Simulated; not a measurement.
# Ba_Ga in GaN (F-43m), charge −1, part 2 of 2

Aim: the structure, spin and electronic states of Ba_Ga in GaN (F-43m) with charge −1. The model is a cell of 54 host atoms with 1 Ga taken out and 1 Ba put in.

Plane-wave PAW DFT, r2SCAN; relaxation and single points of a defect supercell at fixed charge in a uniform background.

So far: Starting point; Relaxation, r2SCAN.

**3. Single point on the relaxed structure**

Level of this step: plane-wave PAW DFT, r2SCAN; single point of a charged defect supercell on the structure relaxed with r2SCAN; PAW set soft_1.

This run also reports how far each state near the gap is spread.

qm1.point/input.yaml

```yaml
crystal:
  checkpoint: "../qm1.relax.run"
  host: checkpoint
total_charge: -1
basis:
  ecutwfc: 500
  xc_grid: 2
hamiltonian:
  xc: r2scan
  pseudopotentials: { kind: paw, paw: { folder: soft_1 } }
kpoints:
  mp_grid: { grid: [2, 2, 2], shift: [0.5, 0.5, 0.5] }
scf:
  occupations: { method: fixed }
  max_iter: 100
output:
  forces: true
  eigenvalues: true
  charged_corrections:
    epsilon: 6.0
    static_epsilon: 10.56
    defect_position: [0.333333, 0.666667, 0.666667]
  eigenstates: { localisation: true }
  populations: true
  band_densities: [{ bands: [v1, v1] }, { bands: [c1, c1] }]
  write_density: true
  write_potential: true
  volumetric_format: npy
checkpoint:
  read: "../qm1.relax.run"
  write: "../qm1.point.run"
  compress: false
  write_wavefunctions: false
  write_every: 100000
```

On the command line:

```console
> dft run input.yaml --threads 4 --pin off --max-ram 15073MiB --backend cpu --events-out ev --progress --plain --runs-dir out
```

Numbers of over 12 decimals in the logs are rounded to 6 here.

Output:

```text
[...]
crystal.checkpoint: the structure is that of <dir>, a `relax` run, at its step 5: its result, under r2scan at a charge of -1 e; 54 atoms read, 0 with a starting moment; crystal.structure_sha256 for this input is
[...]
Crystal: 54 atoms, lattice volume = 614.353 Å³
Basis set: ecut = 500 eV, 15593 PW (Γ), exchange–correlation on 144×144×144 points (8 copies of the dense FFT grid, shifted against one another)
Bands: 296, of which v1, the nominal top of the filled ones, is band 242 counted from 1 (241 counted from 0)
Symmetry: 1 space group operations
[...]
k-points: 4 of 8 (time reversal used)
[...]
Stability of the state it starts from, as read at its close in the unpolarized treatment: not read negative (Ritz values of 1 − χ₀K, real part plus size of imaginary part, from 1.1 to 1.7, by its mixing steps under no symmetry)
[...]
SCF iter   1: F=—  HF=-114920.155223 eV  |F-HF|=—  |Δ(HF+E_count)|=         —  Δρ=1.15e-6  dr2=7.28e-9  dr2_τ=4.41e-10  ethr=4.76e-12  ⟨swp⟩=3.0  Hψ=2917  notcnv=0
[...]
SCF iter   2: F=-114920.155223 eV  HF=-114920.155223 eV  |F-HF|=1.43e-9  |Δ(HF+E_count)|=   2.43e-9  Δρ=7.59e-7  dr2=3.36e-9  dr2_τ=8.77e-11  ethr=1.50e-12  ⟨swp⟩=6.0  Hψ=5870  notcnv=0
SCF 1 converged in 2 iterations: F = -114920.155223 eV  dr2 = 3.36e-9
[...]
SCF converged after 2 iterations
Free energy (F): -114920.155223 eV
[...]
Internal energy: -114920.155223 eV  (E = F + TS)
E sigma→0 (E₀):  -114920.155223 eV
Fermi energy:    10.717936 eV
[...]
--- Forces (eV/Å), atoms counted from 1 ---
  atom   1  Ga     0.00017265     0.00011930     0.00018751
  atom   2  N     -0.00012604     0.00059945     0.00017895
  [... 15 atoms left out ...]
  atom  18  N      0.00209128    -0.00570910    -0.00400131
  [... 6 atoms left out ...]
  atom  25  Ga    -0.00003175     0.00141804    -0.00160462
  [... 3 atoms left out ...]
  atom  29  Ga    -0.00044658    -0.00164599     0.00053755
  atom  30  N     -0.00484509     0.00171793    -0.00219029
  [... 3 atoms left out ...]
  atom  34  N     -0.00141219    -0.00008191    -0.00056949
  atom  35  Ba     0.00286100     0.00233327     0.00092375
  atom  36  N      0.00220675     0.00373602     0.00578275
  [... 10 atoms left out ...]
  atom  47  Ga    -0.00073444    -0.00061004     0.00166315
  [... 3 atoms left out ...]
  atom  51  Ga     0.00041345     0.00130910    -0.00036377
  [... 1 atom left out ...]
  atom  53  Ga    -0.00142320    -0.00075715    -0.00032210
  [... 1 atom left out ...]
  max |Σ_I F_I| component: 4.08e-3 eV/Å
--- Charged-cell corrections in eV (Makov–Payne, q = -1.000 e, ε = 6.000 of the electrons, 10.560 with the ions) ---
[...]
E_corr1          = +0.407697  (monopole, q²α_M/2εL)
  F Makov-Payne    = n/a  (the rows are of the electrons' constant alone; dft place-levels tells what screens the charge)
[...]
--- Band table (eV) ---
[...]
[... further k-points left out ...]
--- Löwdin populations: 54 sites ---
  site symbol       q [e]
     0     Ga     12.1787
     1      N      5.8136
  [... 15 atoms left out ...]
    17      N      6.0086
  [... 6 atoms left out ...]
    24     Ga     12.2270
  [... 3 atoms left out ...]
    28     Ga     12.2266
    29      N      6.0086
  [... 3 atoms left out ...]
    33      N      6.0087
    34     Ba      7.8622
    35      N      6.0084
  [... 10 atoms left out ...]
    46     Ga     12.2271
  [... 3 atoms left out ...]
    50     Ga     12.2272
  [... 1 atom left out ...]
    52     Ga     12.2270
  [... 1 atom left out ...]
  spilling = 0.002464 (of n_electrons = 484.000000)
--- Band densities, each state counted as filled ---
  window                                       electrons  max residual (eV)  cut levels
  bands: [v1, v1]                               2.000000             1.1e-9           0
  bands: [c1, c1]                               2.000000             9.6e-6           0
```

Elapsed: 57 s, on 4 threads of Arm Neoverse V2, shared host; peak memory 4.3 GiB; 3.7 min of CPU time.

States next to the filling edge at the first k-point, on the run's own zero (eigenstates.tsv). The participation number counts the atoms that a state is spread over, of 54; bands count from 0.

```
spin  band  energy (eV)  occupation  participation  largest share on  share
both   236        9.544        2.00            6.8               N18   0.21
both   237        9.628        2.00           34.8               N36   0.05
both   238        9.628        2.00           34.8               N36   0.05
both   239       10.464        2.00            3.6               N36   0.50
both   240       10.519        2.00            5.5               N18   0.32
both   241       10.523        2.00            5.5               N34   0.37
both   242       12.649        0.00           51.5               N10   0.02
both   243       14.205        0.00           50.4              Ba35   0.03
both   244       14.419        0.00           48.2              Ga11   0.04
both   245       14.420        0.00           48.2              Ga27   0.03
both   246       14.439        0.00           45.8               N10   0.04
```

Under r2SCAN at the first k-point of a 2×2×2 shifted mesh, the highest filled state is spread over 5 of 54 atoms, and the lowest empty one, 2.13 eV above it, is spread over 51 of 54 atoms.

Valence electrons by atom (Löwdin), nearest atoms first, with the excess over far atoms of the same element, which can also hold differences between inequivalent host sites (the log counts sites from 0):

```csv
atom,distance from the centre (Å),electrons,excess
Ba35,0.01,7.862,-
N30,2.36,6.009,0.192
N34,2.36,6.009,0.192
N36,2.36,6.008,0.192
N18,2.37,6.009,0.192
Ga47,3.22,12.227,0.055
Ga51,3.22,12.227,0.055
Ga53,3.22,12.227,0.055
```

Smooth density of the highest filled band in the ac plane at fractional y = 0.667, through the centre, with atoms of Ga and Ba within 0.45 Å of it.

Ten steps, logarithmic in the rise over the least value, from '0' (0.000 Å⁻³) to '9' (0.061 Å⁻³), each cell a mean:
```
541000014641121101320122223
111122111212331000000000122
223334433443454201211110133
345555665677555421331231124
457766787679854431454344213
257765799768984220355344311
235653678855786214334313323
532335887676565326742211235
531125899777743213652100013
110014699877753100111000001
000002467754553100000000000
000001134567764200000000000
000000012579975300011000000
000000011368986310001100000
000000024335664224200000000
000000036732454226741000000
000000014752455423752000000
000000011332234421232100000
000000001344312211343210000
000000000246641002455410000
000000011234553101355411000
000000012345422100122243211
200000035445641011101355334
630000026743443113310244335
```
Columns run along a (9.5 Å), rows up along c (9.5 Å). Atoms in or near the plane, at fractional coordinates: Ga at (0.99, 0.00), Ga at (0.00, 0.33), Ga at (0.99, 0.67), Ga at (0.33, 0.00), Ga at (0.33, 0.33), Ba at (0.33, 0.67), Ga at (0.67, 0.00), Ga at (0.67, 0.33), Ga at (0.67, 0.67).

Smooth density of the lowest empty band in the ac plane at fractional y = 0.667, through the centre, with atoms of Ga and Ba within 0.45 Å of it.

Ten even steps from '_' (-1.71 × 1e-2 Å⁻³) to '@' (1.15 × 1e-2 Å⁻³), each cell a mean:
```
==**############**++************##**==**##************
****##############****************##****####**********
********##########************************************
******************************************************
****************************************####**********
****************************************##%%##********
************####**************************************
--**##****************************==--++************--
==**######********************####**==++####******##**
**####%%######******##********########**##############
********########************########********########**
**********######**************####**************####**
**##@@%%****##%%##************######****%%@@****######
****%%@@%%**##%%%%##**********####%%##**##@@%%****%%%%
##****####****##********************##****####****##**
__**##**********==--**************==--************##::
--++%%##******##**==****************==++####****####**
##################************************############
********########****************************########**
****##******####********************************####**
**##@@@@****####******####**************####****######
****%%@@##****####****##%%##****####****##%%##****####
****************************************************++
--**##**********==--**************--..**************==
```
Columns run along a (9.5 Å), rows up along c (9.5 Å). Atoms in or near the plane, at fractional coordinates: Ga at (0.99, 0.00), Ga at (0.00, 0.33), Ga at (0.99, 0.67), Ga at (0.33, 0.00), Ga at (0.33, 0.33), Ba at (0.33, 0.67), Ga at (0.67, 0.00), Ga at (0.67, 0.33), Ga at (0.67, 0.67).

Electrostatic potential energy in the ac plane at fractional y = 0.667, through the centre, with atoms of Ga and Ba within 0.45 Å of it. With pseudopotentials it is smooth inside the atoms' cores, unlike the true potential.

Values in eV, 13 rows by 16 columns, each cell a mean:
```
 31   6  10  11   6  26  20   5  12   7  21  29   3  11   9  14
  7   6  10  11  10   8   6   9  13  12   9   6   7  12  13  11
  9  10  11   4  -3   3  11  10  10   6   7   9   1   9   7   7
 17   8  11  -4 -17 -17  -7  10   9   8  33  13   6   8   5  31
 43   6  10   6 -14 -17 -17  -1  10   5  33  39   4  11   6  27
  7   4  10  11   6  -7 -12   0  10  11   7   7   4  11  12   7
 11   5  10  11   9  10  10  10  11  10  11  10   4  11  10  10
  8   4   5   6   8  10   8  10   9   4  12   6   3   7   3  14
 45   7  10   7  19  49  18   8  11   8  46  33   5  11   5  35
 17   5   8  12   6  17  14   5  13  10  11  20   3  11  11   6
 10   6  11  12  11  10   6   9  12  12  11   8   7  11  11  11
  7   2   4   7   5   7   5   1   9   4   6   7   0   7   4   7
 32   6  10   6  22  45  13   8   9  10  44  21   7  10   5  41
```
Columns run along a (9.5 Å; values clipped at the 3rd and 97th percentile), rows up along c (9.5 Å). Atoms in or near the plane, at fractional coordinates: Ga at (0.99, 0.00), Ga at (0.00, 0.33), Ga at (0.99, 0.67), Ga at (0.33, 0.00), Ga at (0.33, 0.33), Ba at (0.33, 0.67), Ga at (0.67, 0.00), Ga at (0.67, 0.33), Ga at (0.67, 0.67).

From the caveats of place-levels on the r2SCAN run of this state at a 2×2×2 shifted mesh, each cut to its opening words:

- charge −1: its alignment with the host at atomic sites is doubtful: the mean over the far sites moves by +0.3784 eV from their farther parts to their nearer, more than [...]

**4. What came out**

```
charge                                                                 : −1
total moment                                                           : none, the run has no spin polarisation
energy gained in the first finished relaxation of this state as set up : 9.96 eV, from the randomly displaced start
largest displacement from the ideal sites                              : 0.41 Å
neighbours of Ba35                                                     : N 2.36, N 2.36, N 2.36, N 2.36, Ga 3.23, Ga 3.23, Ga 3.23, Ga 3.23, Ga 3.23, Ga 3.23, Ga 3.23, Ga 3.23, Ga 3.23, Ga 3.23 Å
correction by place-levels, image charge and alignment (r2SCAN)        : -0.18 eV
move of Ba35 off its site                                              : 0.00 Å
highest filled state at the first k-point                              : spread over 5 of 54 atoms
lowest empty state at the first k-point                                : 2.13 eV above it, spread over 51 of 54 atoms
```

What this shows: At charge −1 the cell relaxes by 9.96 eV from its start (a figure that depends in part on that start) in its first finished relaxation; after the last one (r2SCAN) atoms stand up to 0.41 Å from the ideal sites; at the first k-point the highest filled state is spread over 5 of 54 atoms and the lowest empty one lies 2.13 eV above it. place-levels (r2SCAN) holds charge −1 at 0 μB, and puts (0/−1) at 1.17 eV above the valence top, with a gap of 2.17 eV. The energy fell by 9.957 eV from the randomly displaced start; against the sites as typed, N36 ends farthest off, by 0.41 Å, once the mean shift is taken out. Against a neutral run at the same places, place-levels reads the difference in charge as narrow (1.15 Å where it is widest against the cell, wide from 1.35 Å); the carrier so read can be that of either run. Keep in mind: r2SCAN makes the gap too small and tends to spread out bound carriers; spin–orbit coupling, which can matter with heavy atoms, is left out.

[Logs are printed without paths, hosts, clocks, repeated set-up lines and the standing remarks that a program may print on its own settings, such as how far it seeks lower states.]

[Hosts, paths, dates, database ids (printed as entryN), source tags and the programs' standing remarks are cut or masked in the printed files.]

[A defect's name tells the site on which it was built; relaxed atoms can leave that site.]

[For some hosts the program warned that the k-mesh of the response run may be too coarse for force constants and the static dielectric constant; such warnings are not shown here.]
